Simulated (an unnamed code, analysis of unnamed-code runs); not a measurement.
# Charge state −1 of V_Ga in Ga2O3 (R-3c)

Wanted: the geometry of V_Ga at charge −1 in Ga2O3 (R-3c), and the states that it brings. We take a cell of 80 host atoms with 1 Ga taken out.

Program: the unnamed code. Level of theory: plane-wave PAW DFT, PBE; relaxation and single points of a defect supercell at fixed charge in a uniform background. Results are calculated unless marked as measured.

### 1. Set-up

The cell holds 79 atoms: 31 Ga and 48 O. Cell: a = 10.798 Å, b = 10.798 Å, c = 10.798 Å, α = 55.9°, β = 55.9°, γ = 55.9°. It derives from Ga2O3 (space group R-3c). Nearest the centre at fractional (0.572, 0.572, 0.572): O35 at 1.95 Å, O66 at 1.95 Å, O57 at 1.95 Å, O39 at 2.10 Å, O68 at 2.10 Å, O60 at 2.10 Å, Ga73 at 2.88 Å, Ga11 at 2.98 Å. The cell carries charge −1.

Coordinates:

```xyz
79
Lattice="5.0580 2.9202 9.0826 -5.0580 2.9202 9.0826 0.0000 -5.8404 9.0826" Properties=species:S:1:pos:R:3 pbc="T T T"
Ga    0.0000    0.0000   11.6599
Ga    0.0000    0.0000    8.7760
Ga    0.0000    0.0000    1.9640
Ga    0.0000    0.0000    4.8480
O     0.7665    1.5925    5.6766
O     0.9959   -1.4601    5.6766
O    -1.7624   -0.1324    5.6766
O    -0.7665   -1.5925    7.9473
O     1.7624    0.1324    7.9473
O    -0.9959    1.4601    7.9473
Ga    0.0000   -2.9202   16.2012
Ga    0.0000   -2.9202   13.3173
Ga    0.0000   -2.9202    6.5053
Ga    0.0000   -2.9202    9.3893
O     0.7665   -1.3277   10.2179
O     0.9959   -4.3803   10.2179
O    -1.7624   -3.0526   10.2179
O    -0.7665   -4.5127   12.4886
O     1.7624   -2.7878   12.4886
O    -0.9959   -1.4601   12.4886
Ga   -2.5290    1.4601   16.2012
Ga   -2.5290    1.4601   13.3173
Ga   -2.5290    1.4601    6.5053
Ga   -2.5290    1.4601    9.3893
O    -1.7624    3.0526   10.2179
O    -1.5331    0.0000   10.2179
O    -4.2914    1.3277   10.2179
O    -3.2955   -0.1324   12.4886
O    -0.7665    1.5925   12.4886
O    -3.5249    2.9202   12.4886
Ga   -2.5290   -1.4601   20.7425
Ga   -2.5290   -1.4601   17.8586
Ga   -2.5290   -1.4601   11.0466
Ga   -2.5290   -1.4601   13.9306
O    -1.7624    0.1324   14.7593
O    -1.5331   -2.9202   14.7593
O    -4.2914   -1.5925   14.7593
O    -3.2955   -3.0526   17.0299
O    -0.7665   -1.3277   17.0299
O    -3.5249    0.0000   17.0299
Ga    2.5290    1.4601   16.2012
Ga    2.5290    1.4601   13.3173
Ga    2.5290    1.4601    6.5053
Ga    2.5290    1.4601    9.3893
O     3.2955    3.0526   10.2179
O     3.5249    0.0000   10.2179
O     0.7665    1.3277   10.2179
O     1.7624   -0.1324   12.4886
O     4.2914    1.5925   12.4886
O     1.5331    2.9202   12.4886
Ga    2.5290   -1.4601   20.7425
Ga    2.5290   -1.4601   17.8586
Ga    2.5290   -1.4601   11.0466
Ga    2.5290   -1.4601   13.9306
O     3.2955    0.1324   14.7593
O     3.5249   -2.9202   14.7593
O     0.7665   -1.5925   14.7593
O     1.7624   -3.0526   17.0299
O     4.2914   -1.3277   17.0299
O     1.5331    0.0000   17.0299
Ga    0.0000    2.9202   20.7425
Ga    0.0000    2.9202   17.8586
Ga    0.0000    2.9202   11.0466
Ga    0.0000    2.9202   13.9306
O     0.7665    4.5127   14.7593
O     0.9959    1.4601   14.7593
O    -1.7624    2.7878   14.7593
O    -0.7665    1.3277   17.0299
O     1.7624    3.0526   17.0299
O    -0.9959    4.3803   17.0299
Ga    0.0000    0.0000   25.2838
Ga    0.0000    0.0000   22.3999
Ga    0.0000    0.0000   18.4719
O     0.7665    1.5925   19.3006
O     0.9959   -1.4601   19.3006
O    -1.7624   -0.1324   19.3006
O    -0.7665   -1.5925   21.5712
O     1.7624    0.1324   21.5712
O    -0.9959    1.4601   21.5712
```

Known beforehand: the electronic dielectric constant, (4.48, 4.48, 4.34), and the static one, (13.08, 13.08, 18.82), from a response run on this crystal (DFPT, PBEsol) at that run's own cell.

The cell's shortest repeat is 10.1 Å.

### 2. Geometry, PBE

Each atom starts 0.05 Å or so off its site in a random direction: a symmetric start keeps its symmetry, and would miss off-centre moves and Jahn–Teller distortions. Forces are taken at the zone centre alone. The cell holds 1 electron more than the neutral one, with a uniform background that keeps it neutral on the whole.

qm1.relax_smeared/input.yaml

```yaml
crystal:
  lattice:
    - [2.52897545, 1.46010467, 4.54130801]
    - [-2.52897545, 1.46010467, 4.54130801]
    - [0.0, -2.92020929, 4.54130802]
  atoms:
    - { symbol: Ga, position: [0.85584135, 0.85584135, 0.85584135] }
    - { symbol: Ga, position: [0.64415865, 0.64415865, 0.64415865] }
    - { symbol: Ga, position: [0.14415865, 0.14415865, 0.14415865] }
    - { symbol: Ga, position: [0.35584135, 0.35584135, 0.35584135] }
    - { symbol: O, position: [0.75, 0.44690031, 0.05309969] }
    - { symbol: O, position: [0.44690031, 0.05309969, 0.75] }
    - { symbol: O, position: [0.05309969, 0.75, 0.44690031] }
    - { symbol: O, position: [0.25, 0.55309969, 0.94690031] }
    - { symbol: O, position: [0.94690031, 0.25, 0.55309969] }
    - { symbol: O, position: [0.55309969, 0.94690031, 0.25] }
  supercell: [2, 2, 2]
  defects: [{ vacancy: 72 }]
total_charge: -1
basis:
  ecutwfc: 420
  xc_grid: 2
hamiltonian:
  xc: pbe
  pseudopotentials: { kind: paw, paw: { folder: soft_1 } }
kpoints:
  mp_grid: { grid: [1, 1, 1] }
scf:
  occupations: { method: fermi_dirac, width: 0.01 }
  max_iter: 80
output:
  forces: true
  charged_corrections:
    epsilon: [4.48, 4.48, 4.34]
    static_epsilon: [13.08, 13.08, 18.82]
relax:
  f_tol: 0.01
  max_steps: 80
  random_displacement: { amplitude: 0.05, seed: 4983 }
checkpoint:
  write: "../qm1.relax_smeared.run"
  compress: false
  write_wavefunctions: true
  write_every: 100000
```

Run with:

```console
$ dft run input.yaml --threads 4 --pin off --max-ram 11304MiB --backend cpu --events-out ev --progress --plain --runs-dir out
```

Numbers of over 12 decimals in the logs are rounded to 6 here.

Output:

```text
[... repeated set-up lines and file paths are left out, and long positions are rounded to six places ...]
Engine: dft, aarch64-unknown-linux-gnu
Pseudopotentials: kind: paw
Pseudopotential: Ga, paw, valence charge 13, recommended cutoff 420 eV (normal), soft_1/Ga.paw
Pseudopotential: O, paw, valence charge 6, recommended cutoff 420 eV (normal), soft_1/O.paw
Functional definition: PBE
  parameter kappa = 0.804
  parameter beta = 0.066725
  exchange = pbe_x(kappa = kappa, mu = beta*pi^2/3)
  correlation = pbe_c(beta = beta)
Crystal: 79 atoms, lattice volume = 804.916 Å³
Basis set: ecut = 420 eV, 15679 PW (Γ), exchange–correlation on 150×150×150 points (8 copies of the dense FFT grid, shifted against one another)
Bands: 425, of which v1, the nominal top of the filled ones, is band 346 counted from 1 (345 counted from 0)
Symmetry: 1 space group operations
k-points: 1
Non-local potential: Ga, projectors of the file, l = 0: 2, l = 1: 2, l = 2: 3, l = 3: 1
Non-local potential: O, projectors of the file, l = 0: 2, l = 1: 2, l = 2: 1
PAW form: soft (Blöchl's): semilocal exchange-correlation on the pseudo side does not see the compensation charge
PAW one-centre angular grid: Ga, 590 points (default); XC on 64 Gauss nodes
PAW one-centre angular grid: O, 110 points (default); XC on 64 Gauss nodes
Initial density: superposition of atomic densities (chi_scale 0.1, normalization cell, long waves kept (reshape's long-wave potential 0.44 eV rms))
Initial wavefunctions: pseudopotential atomic-orbital guess
Functional: x = pbe(κ = 0.804, μ = 0.219515), c = pbe(β = 0.066725)
SCF iter   1: F=—  HF=-144530.625355 eV  |F-HF|=—  |Δ(HF+E_count)|=         —  Δρ=1.22e-1  dr2=6.23e1  ethr=3.10e-3  ⟨swp⟩=5.0  Hψ=1345  notcnv=0  defer=36
preconditioner: auto → Resta (q_TF=auto, 2.660 Å⁻¹)  ε∞=4.4  [insulator: Δε(μ)=0.340 eV  Ē_g=18.540 eV  σ=0.010 eV  W_gap=1.00  n_scr=276 (ndim 8)  ℏωp=34.4 eV  f_vac=0.003  D(μ)=0.00/eV (n_scr^D=0)  ε∞_Penn≈4.4]
SCF iter   2: F=—  HF=-144519.449286 eV  |F-HF|=—  |Δ(HF+E_count)|=    1.12e1  Δρ=6.62e-2  dr2=2.65e1  ethr=3.10e-3  ⟨swp⟩=2.0  Hψ=793  notcnv=0  defer=73
SCF iter   3: F=—  HF=-144515.972972 eV  |F-HF|=—  |Δ(HF+E_count)|=    3.48e0  Δρ=3.88e-2  dr2=1.08e1  ethr=3.10e-3  ⟨swp⟩=2.0  Hψ=370  notcnv=0  defer=73
SCF iter   4: F=—  HF=-144515.517360 eV  |F-HF|=—  |Δ(HF+E_count)|=   4.56e-1  Δρ=4.08e-2  dr2=1.66e1  ethr=1.56e-3  ⟨swp⟩=2.0  Hψ=500  notcnv=0  defer=73
SCF iter   5: F=—  HF=-144514.754019 eV  |F-HF|=—  |Δ(HF+E_count)|=   7.63e-1  Δρ=2.55e-2  dr2=5.59e0  ethr=1.56e-3  ⟨swp⟩=2.0  Hψ=364  notcnv=0  defer=73
SCF iter   6: F=—  HF=-144514.623383 eV  |F-HF|=—  |Δ(HF+E_count)|=   1.31e-1  Δρ=2.08e-2  dr2=4.20e0  ethr=8.07e-4  ⟨swp⟩=1.0  Hψ=489  notcnv=0  defer=73
SCF iter   7: F=—  HF=-144514.557086 eV  |F-HF|=—  |Δ(HF+E_count)|=   6.63e-2  Δρ=1.85e-2  dr2=3.09e0  ethr=6.07e-4  ⟨swp⟩=1.0  Hψ=352  notcnv=0  defer=73
SCF iter   8: F=—  HF=-144514.616684 eV  |F-HF|=—  |Δ(HF+E_count)|=   5.96e-2  Δρ=2.81e-2  dr2=8.37e0  ethr=4.47e-4  ⟨swp⟩=1.0  Hψ=352  notcnv=0  defer=73  recentre
SCF iter   9: F=—  HF=-144514.540481 eV  |F-HF|=—  |Δ(HF+E_count)|=   7.62e-2  Δρ=1.43e-2  dr2=1.91e0  ethr=4.47e-4  ⟨swp⟩=1.0  Hψ=352  notcnv=0  defer=73
SCF iter  10: F=—  HF=-144514.537896 eV  |F-HF|=—  |Δ(HF+E_count)|=   2.59e-3  Δρ=1.22e-2  dr2=1.52e0  ethr=2.76e-4  ⟨swp⟩=1.0  Hψ=489  notcnv=0  defer=73
SCF iter  11: F=—  HF=-144514.521038 eV  |F-HF|=—  |Δ(HF+E_count)|=   1.69e-2  Δρ=6.76e-3  dr2=4.75e-1  ethr=2.20e-4  ⟨swp⟩=1.0  Hψ=352  notcnv=0  defer=73
SCF iter  12: F=—  HF=-144514.522215 eV  |F-HF|=—  |Δ(HF+E_count)|=   1.18e-3  Δρ=8.10e-3  dr2=6.45e-1  ethr=6.86e-5  ⟨swp⟩=1.0  Hψ=352  notcnv=0  defer=73
SCF iter  13: F=—  HF=-144514.516882 eV  |F-HF|=—  |Δ(HF+E_count)|=   5.33e-3  Δρ=5.55e-3  dr2=3.16e-1  ethr=6.86e-5  ⟨swp⟩=1.0  Hψ=352  notcnv=0  defer=73
SCF iter  14: F=—  HF=-144514.514487 eV  |F-HF|=—  |Δ(HF+E_count)|=   2.40e-3  Δρ=3.63e-3  dr2=1.34e-1  ethr=4.56e-5  ⟨swp⟩=1.0  Hψ=352  notcnv=0  defer=73
SCF iter  15: F=—  HF=-144514.513047 eV  |F-HF|=—  |Δ(HF+E_count)|=   1.44e-3  Δρ=8.43e-4  dr2=6.88e-3  ethr=1.94e-5  ⟨swp⟩=1.0  Hψ=352  notcnv=0  defer=73
SCF iter  16: F=—  HF=-144514.513137 eV  |F-HF|=—  |Δ(HF+E_count)|=   9.08e-5  Δρ=1.05e-3  dr2=1.17e-2  ethr=9.95e-7  ⟨swp⟩=1.0  Hψ=352  notcnv=0  defer=73
SCF iter  17: F=—  HF=-144514.513028 eV  |F-HF|=—  |Δ(HF+E_count)|=   1.10e-4  Δρ=4.94e-4  dr2=2.65e-3  ethr=9.95e-7  ⟨swp⟩=1.0  Hψ=352  notcnv=0  defer=73
SCF iter  18: F=—  HF=-144514.513020 eV  |F-HF|=—  |Δ(HF+E_count)|=   8.04e-6  Δρ=4.02e-4  dr2=1.39e-3  ethr=3.83e-7  ⟨swp⟩=1.0  Hψ=352  notcnv=0  defer=73
SCF iter  19: F=—  HF=-144514.513285 eV  |F-HF|=—  |Δ(HF+E_count)|=   2.65e-4  Δρ=2.37e-4  dr2=5.85e-4  ethr=2.00e-7  ⟨swp⟩=1.0  Hψ=352  notcnv=0  defer=73
SCF iter  20: F=—  HF=-144514.513277 eV  |F-HF|=—  |Δ(HF+E_count)|=   7.89e-6  Δρ=8.65e-5  dr2=8.59e-5  ethr=8.45e-8  ⟨swp⟩=1.0  Hψ=352  notcnv=0  defer=73
SCF iter  21: F=—  HF=-144514.513276 eV  |F-HF|=—  |Δ(HF+E_count)|=   1.24e-6  Δρ=4.39e-5  dr2=2.23e-5  ethr=1.24e-8  ⟨swp⟩=1.0  Hψ=352  notcnv=0  defer=73
SCF iter  22: F=—  HF=-144514.513275 eV  |F-HF|=—  |Δ(HF+E_count)|=   4.39e-7  Δρ=3.11e-5  dr2=1.19e-5  ethr=3.23e-9  ⟨swp⟩=1.0  Hψ=352  notcnv=0  defer=73
SCF iter  23: F=—  HF=-144514.513275 eV  |F-HF|=—  |Δ(HF+E_count)|=   2.50e-7  Δρ=1.74e-5  dr2=3.54e-6  ethr=1.73e-9  ⟨swp⟩=1.0  Hψ=352  notcnv=0  defer=73
SCF iter  24: F=—  HF=-144514.513275 eV  |F-HF|=—  |Δ(HF+E_count)|=   6.87e-9  Δρ=2.01e-5  dr2=4.92e-6  ethr=3.61e-10  ⟨swp⟩=3.0  Hψ=1077  notcnv=0
SCF iter  25: F=-144514.513274 eV  HF=-144514.513275 eV  |F-HF|=1.25e-6  |Δ(HF+E_count)|=   4.52e-8  Δρ=1.11e-5  dr2=1.36e-6  ethr=3.61e-10  ⟨swp⟩=2.0  Hψ=1081  notcnv=0
SCF 1 converged in 25 iterations: F = -144514.513274 eV  dr2 = 1.36e-6
  greatest PAW one-centre occupation: 0.998 electrons in one spin orbital (limit 2), on the Ga atom at site 32 (counted from 0), in its partial waves of l = 2
relax step   1: F+E_penalty+E_count = -144514.51327352 eV  Δ(F+E_penalty+E_count) = +0.000e0 eV  max|allowed force component| = 2.543e0 eV/Å  Δτ_max = 0.0000 Å  (25 SCF iters, dr2 threshold 2.50e-6 eV, accepted)
[... the SCF cycles and remarks between the steps are left out from here to the last step ...]
relax step   2: F+E_penalty+E_count = -144516.51529649 eV  Δ(F+E_penalty+E_count) = -2.002e0 eV  max|allowed force component| = 1.593e0 eV/Å  Δτ_max = 0.1335 Å  (14 SCF iters, dr2 threshold 1.00e-4 eV, accepted)
relax step   3: F+E_penalty+E_count = -144517.49870848 eV  Δ(F+E_penalty+E_count) = -9.834e-1 eV  max|allowed force component| = 1.557e-1 eV/Å  Δτ_max = 0.1215 Å  (18 SCF iters, dr2 threshold 1.00e-4 eV, accepted)
relax step   4: F+E_penalty+E_count = -144517.51769542 eV  Δ(F+E_penalty+E_count) = -1.899e-2 eV  max|allowed force component| = 7.244e-2 eV/Å  Δτ_max = 0.0441 Å  (19 SCF iters, dr2 threshold 1.52e-6 eV, accepted)
relax step   5: F+E_penalty+E_count = -144517.52362076 eV  Δ(F+E_penalty+E_count) = -5.925e-3 eV  max|allowed force component| = 2.203e-2 eV/Å  Δτ_max = 0.0203 Å  (17 SCF iters, dr2 threshold 3.28e-7 eV, accepted)
SCF iter   1: F=—  HF=-144517.523894 eV  |F-HF|=—  |Δ(HF+E_count)|=         —  Δρ=7.47e-4  dr2=4.97e-3  ethr=6.18e-6  ⟨swp⟩=4.0  Hψ=700  notcnv=0  defer=69
SCF iter   2: F=—  HF=-144517.523619 eV  |F-HF|=—  |Δ(HF+E_count)|=   2.75e-4  Δρ=3.20e-4  dr2=1.08e-3  ethr=7.19e-7  ⟨swp⟩=1.0  Hψ=489  notcnv=0  defer=69
SCF iter   3: F=—  HF=-144517.523640 eV  |F-HF|=—  |Δ(HF+E_count)|=   2.08e-5  Δρ=2.05e-4  dr2=5.20e-4  ethr=1.56e-7  ⟨swp⟩=2.0  Hψ=557  notcnv=0  defer=69
SCF iter   4: F=—  HF=-144517.523648 eV  |F-HF|=—  |Δ(HF+E_count)|=   8.40e-6  Δρ=1.20e-4  dr2=1.66e-4  ethr=7.52e-8  ⟨swp⟩=1.0  Hψ=356  notcnv=0  defer=69
SCF iter   5: F=—  HF=-144517.523644 eV  |F-HF|=—  |Δ(HF+E_count)|=   4.33e-6  Δρ=6.37e-5  dr2=4.96e-5  ethr=2.39e-8  ⟨swp⟩=2.0  Hψ=377  notcnv=0  defer=69
SCF iter   6: F=—  HF=-144517.523906 eV  |F-HF|=—  |Δ(HF+E_count)|=   2.62e-4  Δρ=4.28e-5  dr2=2.42e-5  ethr=7.16e-9  ⟨swp⟩=2.0  Hψ=474  notcnv=0  defer=69
SCF iter   7: F=—  HF=-144517.523905 eV  |F-HF|=—  |Δ(HF+E_count)|=   8.61e-7  Δρ=3.48e-5  dr2=1.63e-5  ethr=3.49e-9  ⟨swp⟩=1.0  Hψ=356  notcnv=0  defer=69
SCF iter   8: F=—  HF=-144517.523904 eV  |F-HF|=—  |Δ(HF+E_count)|=   1.21e-6  Δρ=2.65e-5  dr2=8.60e-6  ethr=2.35e-9  ⟨swp⟩=1.0  Hψ=356  notcnv=0  defer=69
SCF iter   9: F=—  HF=-144517.523903 eV  |F-HF|=—  |Δ(HF+E_count)|=   5.01e-7  Δρ=1.92e-5  dr2=4.31e-6  ethr=1.24e-9  ⟨swp⟩=2.0  Hψ=361  notcnv=0  defer=69
SCF iter  10: F=—  HF=-144517.523903 eV  |F-HF|=—  |Δ(HF+E_count)|=   1.92e-7  Δρ=1.13e-5  dr2=1.38e-6  ethr=6.23e-10  ⟨swp⟩=2.0  Hψ=607  notcnv=0  defer=69
SCF iter  11: F=—  HF=-144517.523903 eV  |F-HF|=—  |Δ(HF+E_count)|=   9.75e-8  Δρ=7.63e-6  dr2=6.65e-7  ethr=2.00e-10  ⟨swp⟩=2.0  Hψ=472  notcnv=0  defer=69
SCF iter  12: F=—  HF=-144517.523903 eV  |F-HF|=—  |Δ(HF+E_count)|=   3.17e-8  Δρ=5.47e-6  dr2=3.47e-7  ethr=9.61e-11  ⟨swp⟩=1.0  Hψ=356  notcnv=0  defer=69
SCF iter  13: F=—  HF=-144517.523903 eV  |F-HF|=—  |Δ(HF+E_count)|=   2.06e-8  Δρ=4.00e-6  dr2=1.73e-7  ethr=5.01e-11  ⟨swp⟩=1.0  Hψ=356  notcnv=0  defer=69
SCF iter  14: F=-144517.523903 eV  HF=-144517.523903 eV  |F-HF|=7.27e-8  |Δ(HF+E_count)|=   1.28e-8  Δρ=2.67e-6  dr2=7.90e-8  ethr=1.45e-11  ⟨swp⟩=4.0  Hψ=1262  notcnv=0
SCF 6 converged in 14 iterations: F = -144517.523903 eV  dr2 = 7.90e-8
relax step   6: F+E_penalty+E_count = -144517.52390298 eV  Δ(F+E_penalty+E_count) = -2.822e-4 eV  max|allowed force component| = 6.210e-3 eV/Å  Δτ_max = 0.0031 Å  (14 SCF iters, accepted)
NSCF: frozen V_eff on 1 k-points
the band table was solved once a step of the walk had ended and its energy, with any forces and stress, was formed, with the checks that follow a solve (1501 applications of the Hamiltonian). They found nothing against the state; [...]
SCF converged after 14 iterations
Free energy (F): -144517.523903 eV
Harris-Foulkes:  -144517.523903 eV  (|F-HF|=7.27e-8)
Internal energy: -144517.496018 eV  (E = F + TS)
E sigma→0 (E₀):  -144517.509960 eV
Entropy (-TS):   -0.027885 eV (-0.353 meV/atom)
Fermi energy:    8.343914 eV
--- Per-component energies (eV) ---
  E_band       = -540.941677
  E_kinetic    = 11583.260499
  E_local      = -53131.533475  (includes V_loc(G=0)·N_el)
  E_nonlocal   = -159.375797
  E_hartree    = 31253.778298
  E_xc         = -5352.499971
  E_vxc        = -6073.793912  (∫ρ·V_xc dr)
  E_paw        = -69877.173795  (= ΣΔE_a)
  E_vpaw       = -15267.082837  (= ΣTr[D̂ρ^β])
  E_aug_tail   = 0.030438  (compensation charges beyond the density's cutoff)
  E_ewald      = -58833.982214
  E_smearing   = -0.027885  (= −TS)
  E_closure    = 0.000000  (closes the sum)
  E_deformation_potential = -17.513976  (in the stress; not in F)
  Σ components = -144517.523903   (vs F -144517.523903, Δ=0.00e0)
--- Forces (eV/Å), atoms counted from 1 ---
  atom   1  Ga    -0.00051784    -0.00071028     0.00053403
  atom   2  Ga    -0.00066940     0.00107460     0.00114793
  [... 8 atoms left out ...]
  atom  11  Ga    -0.00209887     0.00359630     0.00176176
  [... 9 atoms left out ...]
  atom  21  Ga     0.00422314     0.00060200     0.00621043
  [... 13 atoms left out ...]
  atom  35  O      0.00057036     0.00194471    -0.00098215
  [... 3 atoms left out ...]
  atom  39  O     -0.00216201    -0.00255120    -0.00241721
  [... 1 atom left out ...]
  atom  41  Ga    -0.00187549    -0.00352409     0.00422228
  [... 15 atoms left out ...]
  atom  57  O     -0.00137723    -0.00203040    -0.00271424
  [... 2 atoms left out ...]
  atom  60  O      0.00308411     0.00020138    -0.00133823
  [... 5 atoms left out ...]
  atom  66  O     -0.00081734    -0.00232717    -0.00047481
  [... 1 atom left out ...]
  atom  68  O     -0.00289298     0.00279475    -0.00352201
  [... 4 atoms left out ...]
  atom  73  Ga     0.00019254     0.00081972    -0.00264129
  [... 6 atoms left out ...]
  max |Σ_I F_I| component: 2.49e-5 eV/Å
--- Charged-cell corrections in eV (Makov–Payne, q = -1.000 e, ε = [13.080, 13.080, 18.820]) ---
  F (periodic)     = -144517.523903  (uncorrected; the corrections below are reported, never added to it)
  E_corr1          = +0.151250  (monopole, q²α_M/2ε̄L, of the cell on which ε is isotropic)
  F Makov-Payne    = -144517.372653  (F + E_corr1; no measured alignment; for a localised charge, not one spread in a band: unchecked)
  no potential alignment in this run, which stands beside a crystal: run the host's input off dft write-host-input, and read the two finished runs by dft place-levels (neither reads a slab, a wire or a sheet, whose cell leaves a vacuum)
--- Band table (eV) ---
  k-point 0: bands = ["-10.4572", "-9.6855", "-9.6496", "-9.6335", [... 417 left out ...] "19.9116", "19.9121", "20.0460", "20.0463"]
--- Relaxed structure (6 steps of the walk, 6 accepted, 0 SCFs on fresh bases) ---
  F+E_penalty+E_count = -144517.52390298 eV   max|allowed force component| = 6.210e-3 eV/Å
  atoms:
    - { symbol: Ga, position: [0.427776, 0.428114, 0.427781] }
    - { symbol: Ga, position: [0.320324, 0.320680, 0.320351] }
    [... 8 atoms left out ...]
    - { symbol: Ga, position: [0.433073, 0.437420, 0.911867] }
    [... 9 atoms left out ...]
    - { symbol: Ga, position: [0.437066, 0.912152, 0.433099] }
    [... 13 atoms left out ...]
    - { symbol: O, position: [0.359498, 0.740455, 0.519485] }
    [... 3 atoms left out ...]
    - { symbol: O, position: [0.467905, 0.633077, 0.787968] }
    [... 1 atom left out ...]
    - { symbol: Ga, position: [0.911821, 0.433433, 0.437089] }
    [... 15 atoms left out ...]
    - { symbol: O, position: [0.519454, 0.359872, 0.740133] }
    [... 2 atoms left out ...]
    - { symbol: O, position: [0.787916, 0.468239, 0.632759] }
    [... 5 atoms left out ...]
    - { symbol: O, position: [0.740156, 0.519800, 0.359481] }
    [... 1 atom left out ...]
    - { symbol: O, position: [0.632733, 0.788276, 0.467934] }
    [... 4 atoms left out ...]
    - { symbol: Ga, position: [0.671521, 0.671859, 0.671548] }
    [... 6 atoms left out ...]
```

Wall time 1.9 min (4 threads of Arm Neoverse V1, shared host); peak memory 1.4 GiB; 7.1 min of CPU time.

The steps of the relaxation:

| step | energy less that of the first step (eV) | largest force component (eV/Å) |
| --- | --- | --- |
| 1 | 0.0000 | 2.5428 |
| 2 | -2.0020 | 1.5932 |
| 3 | -2.9854 | 0.1557 |
| 4 | -3.0044 | 0.0724 |
| 5 | -3.0103 | 0.0220 |
| 6 | -3.0106 | 0.0062 |

The atoms that moved most (Å, from the sites as typed, ahead of the random displacement, the mean shift of all atoms taken out):

| atom | dx | dy | dz | length |
| --- | --- | --- | --- | --- |
| O66 | 0.120 | 0.119 | -0.051 | 0.177 |
| O35 | -0.163 | 0.045 | -0.050 | 0.176 |
| O57 | 0.042 | -0.163 | -0.050 | 0.176 |
| Ga73 | 0.000 | 0.000 | -0.171 | 0.171 |
| O39 | -0.067 | -0.060 | 0.127 | 0.156 |
| O68 | -0.018 | 0.088 | 0.127 | 0.155 |
| O60 | 0.086 | -0.028 | 0.126 | 0.155 |
| Ga21 | 0.128 | -0.050 | -0.013 | 0.138 |

The largest force component ends at 0.0062 eV/Å, within the tolerance of 0.01 eV/Å. The energy fell by 3.01 eV, counted from the randomly displaced start.

The atoms nearest to the centre after the run:

| atom | distance (Å) |
| --- | --- |
| O57 | 2.122 |
| O66 | 2.124 |
| O35 | 2.125 |
| O60 | 2.253 |
| O39 | 2.254 |
| O68 | 2.255 |
| Ga73 | 2.713 |
| Ga41 | 2.847 |
| Ga11 | 2.848 |
| Ga21 | 2.850 |

[end of part 1 of 2]

[Logs are printed without paths, hosts, clocks, repeated set-up lines and the standing remarks that a program may print on its own settings, such as how far it seeks lower states.]

[Hosts, paths, dates, database ids (printed as entryN), source tags and the programs' standing remarks are cut or masked in the printed files.]

[A defect's name tells the site on which it was built; relaxed atoms can leave that site.]

[For some hosts the program warned that the k-mesh of the response run may be too coarse for force constants and the static dielectric constant; such warnings are not shown here.]
